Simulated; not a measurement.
# Te_F in LiF (Fm-3m), charge −1, part 2 of 2

One charge state (−1) of a substitutional impurity in LiF (Fm-3m), run in a cell of 54 host atoms with 1 F taken out and 1 Te put in.

Plane-wave PAW DFT, PBEsol; relaxation and single points of a defect supercell at fixed charge in a uniform background.

So far: The structure; Relaxation, PBEsol.

**3. Single point on the relaxed structure**

Level of this step: plane-wave PAW DFT, PBEsol; single point of a charged defect supercell on the structure relaxed with PBEsol; PAW set soft_1.

The relaxed structure is kept and the sampling changed to a 2×2×2 shifted mesh. This run also reports how far each state near the gap is spread.

The sampling is now a 2×2×2 shifted mesh.

Contents of qm1.point/input.yaml:

```yaml
crystal:
  checkpoint: "../qm1.relax.run"
  host: checkpoint
total_charge: -1
basis:
  ecutwfc: 420
  xc_grid: 2
hamiltonian:
  xc: pbesol
  pseudopotentials: { kind: paw, paw: { folder: soft_1 }, xc_functional: pbe }
kpoints:
  mp_grid: { grid: [2, 2, 2], shift: [0.5, 0.5, 0.5] }
scf:
  occupations: { method: fermi_dirac, width: 0.01 }
  max_iter: 100
output:
  forces: true
  eigenvalues: true
  charged_corrections:
    epsilon: 2.09
    static_epsilon: 9.46
    defect_position: [0.5, 0.5, 0.5]
  eigenstates: { localisation: true }
  populations: true
  band_densities: [{ bands: [v1, v1] }, { bands: [c1, c1] }]
  write_density: true
  write_potential: true
  volumetric_format: npy
  elf: true
checkpoint:
  read: "../qm1.relax.run"
  write: "../qm1.point.run"
  compress: false
  write_wavefunctions: false
  write_every: 100000
```

Started as:

```console
$ dft run input.yaml --threads 4 --pin off --max-ram 7536MiB --backend cpu --events-out ev --progress --plain --runs-dir out
```

Numbers of over 12 decimals in the logs are rounded to 6 here.

Output:

```text
[...]
crystal.checkpoint: the structure is that of <dir>, a `relax` run, at its step 13: its result, under pbesol at a charge of -1 e; 54 atoms read, 0 with a starting moment; crystal.structure_sha256 for this input is
[...]
Crystal: 54 atoms, lattice volume = 434.138 Å³
Basis set: ecut = 420 eV, 8441 PW (Γ), exchange–correlation on 120×120×120 points (8 copies of the dense FFT grid, shifted against one another)
Bands: 194, of which v1, the nominal top of the filled ones, is band 140 counted from 1 (139 counted from 0)
Symmetry: 1 space group operations
[...]
k-points: 4 of 8 (time reversal used)
[...]
Stability of the state it starts from, as read at its close in the unpolarized treatment: not read negative (Ritz values of 1 − χ₀K, real part plus size of imaginary part, from 1.1 to 1.9, by its mixing steps under no symmetry)
[...]
iter 1 solved again at ethr=1.46e-6 eV; its pass at ethr=3.10e-3 eV (dr2=4.10e-3 eV) is discarded
[...]
SCF iter   6: F=-33263.412989 eV  HF=-33263.412990 eV  |F-HF|=3.59e-8  |Δ(HF+E_count)|=   2.66e-8  Δρ=4.84e-6  dr2=6.85e-8  ethr=3.57e-11  ⟨swp⟩=18.8  Hψ=6895  notcnv=0
SCF 1 converged in 6 iterations: F = -33263.412989 eV  dr2 = 6.85e-8
[...]
SCF converged after 6 iterations
Free energy (F): -33263.412989 eV
[...]
Internal energy: -33263.412989 eV  (E = F + TS)
E sigma→0 (E₀):  -33263.412989 eV
Fermi energy:    8.693113 eV
[...]
--- Forces (eV/Å), atoms counted from 1 ---
  atom   1  Li    -0.00087219    -0.00112157     0.00057229
  atom   2  F      0.00002268     0.00032279     0.00123867
  [... 25 atoms left out ...]
  atom  28  Te     0.07811128     0.08574239     0.05504247
  atom  29  Li    -0.00301352    -0.00334461    -0.02186740
  atom  30  F      0.00832468     0.00717093     0.00191491
  [... 2 atoms left out ...]
  atom  33  Li    -0.00456840    -0.00959340    -0.00073541
  atom  34  F      0.00073441    -0.00249112     0.00260340
  atom  35  Li    -0.01053749    -0.00225803    -0.00496703
  [... 9 atoms left out ...]
  atom  45  Li    -0.01016239    -0.00240405    -0.00378330
  atom  46  F     -0.00130938     0.00289477     0.00342592
  atom  47  Li    -0.00102588    -0.00948749    -0.00278231
  [... 3 atoms left out ...]
  atom  51  Li     0.00657796     0.00350838    -0.00566159
  [... 3 atoms left out ...]
  max |Σ_I F_I| component: 2.86e-5 eV/Å
--- Charged-cell corrections in eV (Makov–Payne, q = -1.000 e, ε = 2.090 of the electrons, 9.460 with the ions) ---
[...]
E_corr1          = +1.314032  (monopole, q²α_M/2εL)
  F Makov-Payne    = n/a  (the rows are of the electrons' constant alone; dft place-levels tells what screens the charge)
[...]
--- Band table (eV) ---
[...]
[... further k-points left out ...]
--- Löwdin populations: 54 sites ---
  site symbol       q [e]
     0     Li      2.2213
     1      F      7.7210
  [... 25 atoms left out ...]
    27     Te     17.1019
    28     Li      2.2681
    29      F      7.7267
  [... 2 atoms left out ...]
    32     Li      2.2724
    33      F      7.7265
    34     Li      2.2633
  [... 9 atoms left out ...]
    44     Li      2.2720
    45      F      7.7265
    46     Li      2.2629
  [... 3 atoms left out ...]
    50     Li      2.2672
  [... 3 atoms left out ...]
  spilling = 0.006089 (of n_electrons = 280.000000)
--- Band densities, each state counted as filled ---
  window                                       electrons  max residual (eV)  cut levels
  bands: [v1, v1]                               2.000000             1.7e-9           0
  bands: [c1, c1]                               2.000000             1.4e-4           0
```

Run time: 28 s. Hardware: 4 threads of Arm Neoverse V1, shared host; peak memory 1.8 GiB; 1.8 min of CPU time.

Reading the cycles: dr2 is the Hartree energy of the density residual (eV), the measure of convergence; HF is the Harris–Foulkes estimate of the energy, which meets the free energy F at convergence.

Under PBEsol at a 2×2×2 shifted mesh the largest force component on this structure is 0.09 eV/Å.

States next to the filling edge at the first k-point, on the run's own zero (eigenstates.tsv). The participation number counts the atoms that a state is spread over, of 54; bands count from 0.

```tsv
spin	band	energy (eV)	occupation	participation	largest share on	share
both	134	1.769	2.00	9.8	F26	0.23
both	135	1.779	2.00	5.6	F26	0.37
both	136	1.862	2.00	3.9	F26	0.45
both	137	6.182	2.00	4.2	Te28	0.47
both	138	6.203	2.00	4.1	Te28	0.46
both	139	6.290	2.00	4.1	Te28	0.46
both	140	11.097	0.00	49.6	F6	0.03
both	141	12.053	0.00	41.6	F2	0.04
both	142	12.136	0.00	46.5	Li27	0.04
both	143	12.232	0.00	34.8	Li33	0.05
both	144	12.351	0.00	37.7	F30	0.05
```

Under PBEsol at the first k-point of a 2×2×2 shifted mesh, the highest filled state is spread over 4 of 54 atoms, and the lowest empty one, 4.81 eV above it, is spread over 50 of 54 atoms.

Valence electrons by atom (Löwdin), nearest atoms first, with the excess over far atoms of the same element, which can also hold differences between inequivalent host sites (the log counts sites from 0):

```tsv
atom	distance from the centre (Å)	electrons	excess
Te28	0.35	17.102	-
Li47	2.15	2.263	0.040
Li35	2.16	2.263	0.041
Li29	2.30	2.268	0.045
Li51	2.31	2.267	0.045
Li45	2.48	2.272	0.049
Li33	2.50	2.272	0.050
F30	2.82	7.727	0.005
```

Smooth density of the highest filled band in the ac plane at fractional y = 0.500, through the centre, with atoms of F and Te within 0.45 Å of it.

Values in Å⁻³, 13 rows by 16 columns, each cell a mean:
```
0.00 0.01 0.01 0.00 0.00 0.00 0.00 0.00 0.00 0.00 0.00 0.00 0.00 0.00 0.00 0.00
0.00 0.02 0.05 0.01 0.00 0.00 0.00 0.01 0.02 0.00 0.00 0.00 0.00 0.00 0.00 0.00
0.00 0.00 0.03 0.06 0.00 0.00 0.00 0.02 0.03 0.00 0.00 0.00 0.00 0.00 0.00 0.00
0.00 0.00 0.00 0.00 0.01 0.02 0.02 0.01 0.00 0.00 0.00 0.00 0.00 0.00 0.00 0.00
0.00 0.00 0.00 0.01 0.03 0.07 0.09 0.07 0.03 0.01 0.00 0.00 0.00 0.00 0.00 0.00
0.00 0.01 0.02 0.00 0.03 0.10 0.14 0.10 0.07 0.04 0.01 0.00 0.01 0.00 0.00 0.00
0.00 0.02 0.06 0.02 0.01 0.06 0.08 0.15 0.11 0.06 0.04 0.01 0.01 0.04 0.01 0.00
0.00 0.00 0.00 0.00 0.00 0.02 0.05 0.06 0.14 0.10 0.10 0.03 0.01 0.00 0.00 0.00
0.00 0.00 0.00 0.00 0.00 0.00 0.02 0.05 0.10 0.14 0.12 0.04 0.01 0.00 0.00 0.00
0.00 0.00 0.00 0.00 0.00 0.00 0.00 0.01 0.03 0.06 0.06 0.02 0.00 0.01 0.00 0.00
0.00 0.00 0.00 0.00 0.00 0.00 0.00 0.05 0.05 0.01 0.01 0.01 0.01 0.12 0.02 0.00
0.00 0.00 0.00 0.00 0.00 0.00 0.00 0.04 0.07 0.01 0.00 0.00 0.00 0.02 0.06 0.02
0.00 0.00 0.00 0.00 0.00 0.00 0.00 0.01 0.01 0.00 0.00 0.00 0.00 0.00 0.00 0.01
```
Columns run along a (8.5 Å), rows up along c (8.5 Å). Atoms in or near the plane, at fractional coordinates: F at (0.17, 0.16), F at (0.12, 0.50), F at (0.16, 0.85), F at (0.50, 0.12), Te at (0.50, 0.46), F at (0.50, 0.83), F at (0.86, 0.14), F at (0.84, 0.50), F at (0.83, 0.84).

Smooth density of the lowest empty band in the ac plane at fractional y = 0.500, through the centre, with atoms of F and Te within 0.45 Å of it.

Values in units of 1e-2 Å⁻³, 13 rows by 16 columns, each cell a mean:
```
0.1 0.1 0.2 0.4 0.5 0.4 0.1 0.0 0.0 0.1 0.2 0.2 0.2 0.2 0.3 0.2
0.2 0.6 2.3 0.4 0.3 0.4 0.1 1.0 1.1 0.1 0.3 0.2 0.9 2.8 0.5 0.3
0.5 0.3 0.8 0.5 0.1 0.2 0.1 0.3 1.2 0.2 0.3 0.4 0.3 2.4 1.1 0.2
0.6 0.6 0.3 0.1 0.0 0.0 0.1 0.0 0.0 0.0 0.2 0.5 0.5 0.2 0.1 0.2
0.2 0.3 0.3 0.2 0.1 0.1 0.1 0.1 0.0 0.1 0.1 0.2 0.3 0.3 0.3 0.2
0.1 0.9 0.8 0.1 0.1 0.1 0.3 0.2 0.1 0.0 0.1 0.0 0.3 0.8 0.2 0.1
0.1 0.9 2.1 0.2 0.0 0.1 0.2 0.1 0.1 0.1 0.0 0.0 0.2 1.8 0.9 0.0
0.2 0.1 0.2 0.1 0.1 0.0 0.1 0.2 0.1 0.2 0.1 0.1 0.1 0.1 0.1 0.1
0.3 0.2 0.3 0.3 0.3 0.1 0.0 0.1 0.1 0.2 0.1 0.1 0.1 0.2 0.2 0.3
0.2 0.1 0.3 0.2 0.4 0.2 0.1 0.0 0.0 0.0 0.1 0.0 0.0 0.1 0.2 0.3
0.2 0.3 2.7 1.4 0.1 0.2 0.1 0.5 0.3 0.1 0.2 0.2 0.1 1.0 0.7 0.1
0.2 0.2 0.6 0.9 0.1 0.1 0.1 0.7 1.3 0.2 0.2 0.4 0.3 0.6 1.3 0.2
0.1 0.2 0.3 0.3 0.2 0.2 0.1 0.0 0.1 0.1 0.2 0.5 0.5 0.4 0.1 0.0
```
Columns run along a (8.5 Å), rows up along c (8.5 Å). Atoms in or near the plane, at fractional coordinates: F at (0.17, 0.16), F at (0.12, 0.50), F at (0.16, 0.85), F at (0.50, 0.12), Te at (0.50, 0.46), F at (0.50, 0.83), F at (0.86, 0.14), F at (0.84, 0.50), F at (0.83, 0.84).

Valence density in the ac plane at fractional y = 0.500, through the centre, with atoms of F and Te within 0.45 Å of it. It is the smooth field of the valence electrons, not physical close to the nuclei.

Ten steps, logarithmic in the rise over the least value, from '0' (0 e/Å³) to '9' (15 e/Å³), each cell a mean:
```
122210000111111001211000
135642000244310012453100
137874100367741013687410
026996300268973102589731
014687410147984101378751
001344310014664200135542
000012110001232100012321
000000011111111000000010
122100011222100001211000
245420012333211002443200
268752112456532112577521
258974112479853112589741
136874212479984211378852
013554211358985310135642
000122100135775321012321
000000000012343321000010
012110000011222211110000
024431000121111111233200
136774101244310001356520
026897311367741001368852
114787520269973000258973
101466420147874100036774
100123210024664100012443
100001100001232100000111
```
Columns run along a (8.5 Å), rows up along c (8.5 Å). Atoms in or near the plane, at fractional coordinates: F at (0.17, 0.16), F at (0.12, 0.50), F at (0.16, 0.85), F at (0.50, 0.12), Te at (0.50, 0.46), F at (0.50, 0.83), F at (0.86, 0.14), F at (0.84, 0.50), F at (0.83, 0.84).

From the caveats of place-levels on the PBEsol run of this state at a 2×2×2 shifted mesh, each cut to its opening words:

- charge −1: its alignment with the host at atomic sites is doubtful: the cell is too small to show whether the defect's potential has decayed: take a larger one
- charge −1: the far atoms show a dipole or second moment of the defect's charge, for which the correction takes or leaves out 0.485 eV: further moments aren't read, and [...]

**4. What came out**

| Property | Result |
| --- | --- |
| charge | −1 |
| total moment | none, the run has no spin polarisation |
| energy gained in the first finished relaxation of this state as set up | 6.22 eV, from the randomly displaced start |
| largest displacement from the ideal sites | 0.68 Å |
| neighbours of Te28 | Li 2.30, Li 2.30, Li 2.35, Li 2.36, Li 2.42, Li 2.42 Å |
| correction by place-levels, image charge and alignment (PBEsol) | -0.48 eV |
| move of Te28 off its site | 0.35 Å |
| highest filled state at the first k-point | spread over 4 of 54 atoms |
| lowest empty state at the first k-point | 4.81 eV above it, spread over 50 of 54 atoms |

What this shows: At charge −1 the cell relaxes by 6.22 eV from its start (a figure that depends in part on that start) in its first finished relaxation; after the last one (PBEsol) atoms stand up to 0.68 Å from the ideal sites; at the first k-point the highest filled state is spread over 4 of 54 atoms and the lowest empty one lies 4.81 eV above it. place-levels (PBEsol) holds charge −1 at 0 μB, and puts (0/−1) at 4.70 eV above the valence top, with a gap of 9.06 eV. The energy fell by 6.218 eV from the randomly displaced start; against the sites as typed, Li33 ends farthest off, by 0.68 Å, once the mean shift is taken out. Against a neutral run at the same places, place-levels reads the difference in charge as narrow (1.07 Å where it is widest against the cell, wide from 1.20 Å); the carrier so read can be that of either run. Limits: the images are only 8.5 Å apart; PBEsol makes the gap too small and tends to spread out bound carriers; spin–orbit coupling, which can matter with heavy atoms, is left out.

[Logs are printed without paths, hosts, clocks, repeated set-up lines and the standing remarks that a program may print on its own settings, such as how far it seeks lower states.]

[Hosts, paths, dates, database ids (printed as entryN), source tags and the programs' standing remarks are cut or masked in the printed files.]

[A defect's name tells the site on which it was built; relaxed atoms can leave that site.]

[For some hosts the program warned that the k-mesh of the response run may be too coarse for force constants and the static dielectric constant; such warnings are not shown here.]
